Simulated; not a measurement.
## Optical spectrum of NaH, level by level

Aim: to see which settings the spectrum of NaH depends on, and what each costs.

Calculated with an electronic-structure code; DFT, PBE, plane-wave PAW, default files, scalar-relativistic, independent-particle optical response without local fields.

**1. Starting point**

Symmetry: Fm-3m, No. 225, cubic system. Conventional cell: a = 4.880 Å, b = 4.880 Å, c = 4.880 Å, α = 90.00°, β = 90.00°, γ = 90.00°. Nearest to Na lie 6 H at 2.44 Å. Nearest to H lie 6 Na at 2.44 Å. Farther neighbours are not listed.

**2. Spectrum**

The spectrum is a sum over vertical transitions between filled and empty bands at the fixed density, so many empty bands are needed.

The input, input.yaml:

```yaml
crystal:
  lattice:
    - [0.0, 2.44, 2.44]
    - [2.44, 0.0, 2.44]
    - [2.44, 2.44, 0.0]
  atoms:
    - { symbol: Na, position: [0.0, 0.0, 0.0] }
    - { symbol: H, position: [0.5, 0.5, 0.5] }
kpoints:
  mp_grid: { grid: [8, 8, 8] }
scf:
  occupations: { method: fixed }
hamiltonian:
  xc: pbe
  pseudopotentials: { kind: paw }
output:
  optics:
    e_range: [0, 20]
    de: 0.05
    sigma: 0.1
    nscf_kmesh: { grid: [11, 11, 11] }
    bands: auto
```

On the command line:

```bash
$ dft run input.yaml --threads 2 --pin off --max-ram 5120MiB --backend cpu --events-out ev --progress --plain --runs-dir out
```

Numbers of over 12 decimals in the logs are rounded to 6 here.

Output:

```text
[...]
Crystal: 2 atoms, lattice volume = 29.054 Å³
Basis set: ecut = 420 eV, 537 PW (Γ)
Bands: 9, of which v1, the nominal top of the filled ones, is band 5 counted from 1 (4 counted from 0)
[...]
Space group: Fm-3m (ITA 225), of the structure as read, at distance tolerance 3.1e-5 Å
k-points: 29 of 512
[...]
preconditioner: auto → none  [insulator: Δε(μ)=3.703 eV  Ē_g=10.924 eV  n_scr=8 (ndim 8)  ℏωp=9.7 eV  f_vac=0.000  ε∞_Penn≈1.8]
[...]
SCF 1 converged in 8 iterations: F = -1502.678791 eV  dr2 = 6.03e-13
[...]
SCF converged after 8 iterations
Free energy (F): -1502.678791 eV
[...]
Fermi energy:    0.679020 eV
[...]
(head of the table of spectra)
# eps_inf(xx yy zz) = 3.169444 3.169444 3.169444
# eps_inf_bands = all
# eps_inf_summed_bands(xx yy zz) = 3.148291 3.148291 3.148291
# eps_inf_completed(xx yy zz) = 3.169444 3.169444 3.169444
# k_sum = mesh_cells
# eps2_relative_error = 0.0016
# eps_inf_relative_error = 0.0039
# f_sum_n_eff(xx yy zz) = 4.672863 4.672863 4.672863 of n_electrons = 10.000000
# f_sum_n_eff_momentum_only(xx yy zz) = 2.919303 2.919303 2.919303
# n_bands = 26
# n_bands_set_by = photon_energy
# valid_up_to_ev = 40.285416
# evaluated_top_ev = 99.700000
# all_electron_strengths = true
# band_completion = completed
# lanczos_steps = 4
# wanted_up_to_ev = 28.320500
# change_inside_cells = 0.0001 (estimated)
```

Run time: 6.8 s. Hardware: 2 threads of Arm Neoverse V1, shared host; peak memory 0.55 GiB.

Read-outs, printed or worked out from the files:

```
electronic dielectric constant ε∞, mean over x, y and z (by symmetry where fewer were run) : 3.169
absorption onset, first axis (α over 10⁴ cm⁻¹, or the direct gap if that lies higher)      : 4.655 eV
main peak of Im epsilon, first axis                                                        : 5.347 eV
centre of weight of the strongest loss peak in the window                                  : 10.63 eV
least direct gap on the mesh                                                               : 4.655 eV
bands summed                                                                               : 26
spectra valid up to                                                                        : 40.29 eV
program's estimate of the k-sum error in Im epsilon                                        : 0.16 %
electrons in the f-sum                                                                     : 4.673
```

The Im ε, any direction by photon energy; read off at these points:

```tsv
photon energy (eV)	Im ε, any direction
4.00	0
4.50	0.430
5.00	9.23
5.35	13.1
5.50	11.0
6.00	3.89
6.50	2.99
7.00	2.12
7.50	1.49
8.00	1.05
8.50	0.928
9.00	0.792
9.50	0.670
10.00	0.575
10.50	0.523
11.00	0.465
11.50	0.380
12.00	0.323
12.50	0.282
13.00	0.251
13.50	0.227
14.00	0.211
14.50	0.205
15.00	0.157
15.50	0.111
16.00	0.0744
16.50	0.0922
17.00	0.104
17.50	0.0714
18.00	0.0508
18.50	0.0469
19.00	0.0507
19.50	0.0620
20.00	0.0614
```

The Im ε, any direction has its highest peak at 5.35 eV. 

**3. Functional r2SCAN**

The geometry of step 2 again, with the functional and the cutoff changed.

One rung up from the GGA: a meta-GGA.

This step: DFT, r2SCAN, plane-wave PAW, default files, scalar-relativistic, independent-particle optical response without local fields.

Edit input.yaml of step 2 so:

```diff
@@ -13,3 +13,3 @@
 hamiltonian:
-  xc: pbe
+  xc: r2scan
   pseudopotentials: { kind: paw }
```

Total energies of two functionals don't compare. The cutoff isn't typed and follows the default for these files.

Output:

```text
[...]
Crystal: 2 atoms, lattice volume = 29.054 Å³
Basis set: ecut = 500 eV, 725 PW (Γ), exchange–correlation on 108×108×108 points (64 copies of the dense FFT grid, shifted against one another)
Bands: 9, of which v1, the nominal top of the filled ones, is band 5 counted from 1 (4 counted from 0)
[...]
k-points: 29 of 512
[...]
SCF 1 converged in 7 iterations: F = -1505.130632 eV  dr2 = 9.47e-13
[...]
SCF converged after 7 iterations
Free energy (F): -1505.130632 eV
[...]
Fermi energy:    0.359866 eV
[...]
(head of the table of spectra)
# eps_inf(xx yy zz) = 2.844499 2.844499 2.844499
# eps_inf_bands = all
# eps_inf_summed_bands(xx yy zz) = 2.822526 2.822526 2.822526
# eps_inf_completed(xx yy zz) = 2.844499 2.844499 2.844499
# k_sum = mesh_cells
# eps2_relative_error = 0.0018
# eps_inf_relative_error = 0.0040
# f_sum_n_eff(xx yy zz) = 4.801870 4.801870 4.801870 of n_electrons = 10.000000
# f_sum_n_eff_momentum_only(xx yy zz) = 2.757706 2.757706 2.757706
# n_bands = 26
# n_bands_set_by = photon_energy
# valid_up_to_ev = 42.094487
# evaluated_top_ev = 104.200000
# all_electron_strengths = true
# band_completion = completed
# lanczos_steps = 4
# wanted_up_to_ev = 28.320500
# change_inside_cells = 0.0001 (estimated)
```

Run time: 12 s. Hardware: 2 threads; peak memory 0.61 GiB; 23 s of CPU time.

This step gave:

* electronic dielectric constant ε∞, mean over x, y and z (by symmetry where fewer were run): 2.844
* absorption onset, first axis (α over 10⁴ cm⁻¹, or the direct gap if that lies higher): 5.244 eV
* main peak of Im epsilon, first axis: 5.919 eV
* centre of weight of the strongest loss peak in the window: 11.21 eV
* least direct gap on the mesh: 5.244 eV
* spectra valid up to: 42.09 eV
* program's estimate of the k-sum error in Im epsilon: 0.18 %
* electrons in the f-sum: 4.802

The Im ε has structure finer than the step of the table below, so its rows give means over 1 eV, whole bins alone (the curve runs from 0 to 20 eV). Peaks (eV: height): base run 5.3: 13.1; functional r2SCAN 5.9: 11.6.

The runs together. Table of Im ε by photon energy; means over each step:

```tsv
photon energy (eV)	base run	functional r2SCAN
3	0	0
4	0.0177	0
5	8.30	1.72
6	5.29	8.67
7	2.16	2.96
8	1.11	1.59
9	0.795	0.907
10	0.582	0.718
11	0.464	0.587
12	0.325	0.461
13	0.252	0.326
14	0.214	0.256
15	0.157	0.212
16	0.0834	0.152
17	0.0962	0.0836
18	0.0532	0.0941
19	0.0526	0.0529
```

ε∞ goes from 3.17 to 2.84, the least direct gap goes from 4.66 to 5.24 eV, the onset goes from 4.66 to 5.24 eV and the main peak goes from 5.35 to 5.92 eV, at 1.8 times the base run's time.

**4. Spin-orbit coupling**

Does spin-orbit coupling matter here? It needs spinor wave functions, so it costs several times more.

This step: DFT, PBE, plane-wave PAW, default files, with spin-orbit coupling, independent-particle optical response without local fields.

input.yaml, the sections that differ from step 3:

```yaml
hamiltonian:
  xc: pbe
  pseudopotentials: { kind: paw_fr }
magnetization:
  noncollinear: true
  spin_orbit: true
output:
  optics:
    e_range: [0, 15]
    de: 0.05
    sigma: 0.1
    nscf_kmesh: { grid: [11, 11, 11] }
    bands: { spectra_wanted_up_to: 15 }
# crystal, kpoints, scf: as in step 3
```

Output:

```text
[...]
Crystal: 2 atoms, lattice volume = 29.054 Å³
Basis set: ecut = 420 eV, 537 PW (Γ)
Bands: 18, of which v1, the nominal top of the filled ones, is band 10 counted from 1 (9 counted from 0)
[...]
k-points: 29 of 512
[...]
SCF 1 converged in 8 iterations: F = -1502.701338 eV  dr2 = 1.50e-12
[...]
SCF converged after 8 iterations
Magnetization: |M| = 0.0000 μB,  M = (+0.0000, +0.0000, +0.0000) μB
[...]
Free energy (F): -1502.701338 eV
[...]
Fermi energy:    0.679021 eV
[...]
(head of the table of spectra)
# eps_inf(xx yy zz) = 3.169349 3.169349 3.169349
# eps_inf_bands = all
# eps_inf_summed_bands(xx yy zz) = 3.125992 3.125992 3.125992
# eps_inf_completed(xx yy zz) = 3.169349 3.169349 3.169349
# k_sum = mesh_cells
# eps2_relative_error = 0.0016
# eps_inf_relative_error = 0.0038
# f_sum_n_eff(xx yy zz) = 3.212033 3.212033 3.212033 of n_electrons = 10.000000
# f_sum_n_eff_momentum_only(xx yy zz) = 2.412999 2.412999 2.412999
# n_bands = 29
# n_bands_set_by = photon_energy
# valid_up_to_ev = 22.759833
# evaluated_top_ev = 80.300000
# all_electron_strengths = true
# band_completion = completed
# lanczos_steps = 6
# wanted_up_to_ev = 15.000000
# change_inside_cells = 0.0002 (estimated)
```

Wall time 30 s (2 threads); peak memory 0.68 GiB.

This step gave:

| Quantity | Value |
| --- | --- |
| electronic dielectric constant ε∞, mean over x, y and z (by symmetry where fewer were run) | 3.169 |
| absorption onset, first axis (α over 10⁴ cm⁻¹, or the direct gap if that lies higher) | 4.655 eV |
| main peak of Im epsilon, first axis | 5.347 eV |
| centre of weight of the strongest loss peak in the window | 10.63 eV |
| least direct gap on the mesh | 4.655 eV |
| bands summed | 29 |
| spectra valid up to | 22.76 eV |
| program's estimate of the k-sum error in Im epsilon | 0.16 % |
| electrons in the f-sum | 3.212 |

The runs together. The Im ε by photon energy; read off at these points:

```tsv
photon energy (eV)	base run	spin-orbit coupling
4.00	0	0
4.50	0.430	0.430
5.00	9.23	9.23
5.35	13.1	13.1
5.50	11.0	11.0
6.00	3.89	3.89
6.50	2.99	2.99
7.00	2.12	2.12
7.50	1.49	1.49
8.00	1.05	1.05
8.50	0.928	0.928
9.00	0.792	0.792
9.50	0.670	0.670
10.00	0.575	0.575
10.50	0.523	0.523
11.00	0.465	0.465
11.50	0.380	0.380
12.00	0.323	0.322
12.50	0.282	0.282
13.00	0.251	0.251
13.50	0.227	0.227
14.00	0.211	0.211
14.50	0.205	0.205
15.00	0.157	0.157
15.50	0.111	-
16.00	0.0744	-
16.50	0.0922	-
17.00	0.104	-
17.50	0.0714	-
18.00	0.0508	-
18.50	0.0469	-
19.00	0.0507	-
19.50	0.0620	-
20.00	0.0614	-
```

ε∞ stays at 3.17, the least direct gap stays at 4.66 eV, the onset stays at 4.66 eV and the main peak stays at 5.35 eV, at 4.4 times the base run's time.

**5. Volume, -10 %**

Deforming the cell changes overlaps and with them gaps and oscillator strengths.

This step: DFT, PBE, plane-wave PAW, default files, scalar-relativistic, independent-particle optical response without local fields.

The input, input.yaml:

```yaml
crystal:
  lattice:
    - [0.0, 2.3557940984, 2.3557940984]
    - [2.3557940984, 0.0, 2.3557940984]
    - [2.3557940984, 2.3557940984, 0.0]
  atoms:
    - { symbol: Na, position: [0.0, 0.0, 0.0] }
    - { symbol: H, position: [0.5, 0.5, 0.5] }
kpoints:
  mp_grid: { grid: [8, 8, 8] }
scf:
  occupations: { method: fixed }
hamiltonian:
  xc: pbe
  pseudopotentials: { kind: paw }
output:
  optics:
    e_range: [0, 20]
    de: 0.05
    sigma: 0.1
    nscf_kmesh: { grid: [11, 11, 11] }
    bands: auto
```

Output:

```text
[...]
Crystal: 2 atoms, lattice volume = 26.148 Å³
Basis set: ecut = 420 eV, 531 PW (Γ)
Bands: 9, of which v1, the nominal top of the filled ones, is band 5 counted from 1 (4 counted from 0)
[...]
k-points: 29 of 512
[...]
SCF 1 converged in 9 iterations: F = -1502.668350 eV  dr2 = 1.04e-12
[...]
SCF converged after 9 iterations
Free energy (F): -1502.668350 eV
[...]
Fermi energy:    1.231368 eV
[...]
(head of the table of spectra)
# eps_inf(xx yy zz) = 3.185356 3.185356 3.185356
# eps_inf_bands = all
# eps_inf_summed_bands(xx yy zz) = 3.164269 3.164269 3.164269
# eps_inf_completed(xx yy zz) = 3.185356 3.185356 3.185356
# k_sum = mesh_cells
# eps2_relative_error = 0.0013
# eps_inf_relative_error = 0.0038
# f_sum_n_eff(xx yy zz) = 4.881828 4.881828 4.881828 of n_electrons = 10.000000
# f_sum_n_eff_momentum_only(xx yy zz) = 2.974802 2.974802 2.974802
# n_bands = 26
# n_bands_set_by = photon_energy
# valid_up_to_ev = 42.920765
# evaluated_top_ev = 102.850000
# all_electron_strengths = true
# band_completion = completed
# lanczos_steps = 4
# wanted_up_to_ev = 29.852428
# change_inside_cells = 0.0001 (estimated)
```

It took 6.5 s on 2 threads; peak memory 0.54 GiB.

Numbers from this step:

- electronic dielectric constant ε∞, mean over x, y and z (by symmetry where fewer were run): 3.185
- absorption onset, first axis (α over 10⁴ cm⁻¹, or the direct gap if that lies higher): 4.894 eV
- main peak of Im epsilon, first axis: 5.617 eV
- centre of weight of the strongest loss peak in the window: 11.16 eV
- least direct gap on the mesh: 4.894 eV
- bands summed: 26
- spectra valid up to: 42.92 eV
- program's estimate of the k-sum error in Im epsilon: 0.13 %
- electrons in the f-sum: 4.882

The atoms keep their fractional positions in the strained cell; they aren't relaxed.

The runs together. Table of Im ε by photon energy; read off at these points:

```tsv
photon energy (eV)	base run	volume, -10 %
4.00	0	0
4.50	0.430	2.8e-5
5.00	9.23	5.51
5.35	13.1	10.0
5.50	11.0	11.8
5.60	9.33	13.0
6.00	3.89	7.54
6.50	2.99	3.68
7.00	2.12	2.73
7.50	1.49	1.95
8.00	1.05	1.39
8.50	0.928	1.00
9.00	0.792	0.863
9.50	0.670	0.779
10.00	0.575	0.677
10.50	0.523	0.593
11.00	0.465	0.540
11.50	0.380	0.531
12.00	0.323	0.433
12.50	0.282	0.363
13.00	0.251	0.313
13.50	0.227	0.276
14.00	0.211	0.247
14.50	0.205	0.226
15.00	0.157	0.199
15.50	0.111	0.189
16.00	0.0744	0.149
16.50	0.0922	0.111
17.00	0.104	0.0779
17.50	0.0714	0.0826
18.00	0.0508	0.103
18.50	0.0469	0.0738
19.00	0.0507	0.0503
19.50	0.0620	0.0441
20.00	0.0614	0.0441
```

ε∞ goes from 3.17 to 3.19, the least direct gap goes from 4.66 to 4.89 eV, the onset goes from 4.66 to 4.89 eV and the main peak goes from 5.35 to 5.62 eV, at about the same cost.

(Continued in part 2 of 2.)

[Logs are printed without paths, hosts, clocks, repeated set-up lines and the standing remarks that a program may print on its own settings, such as how far it seeks lower states.]

[Hosts, paths, dates, database ids (printed as entryN), source tags and the programs' standing remarks are cut or masked in the printed files.]
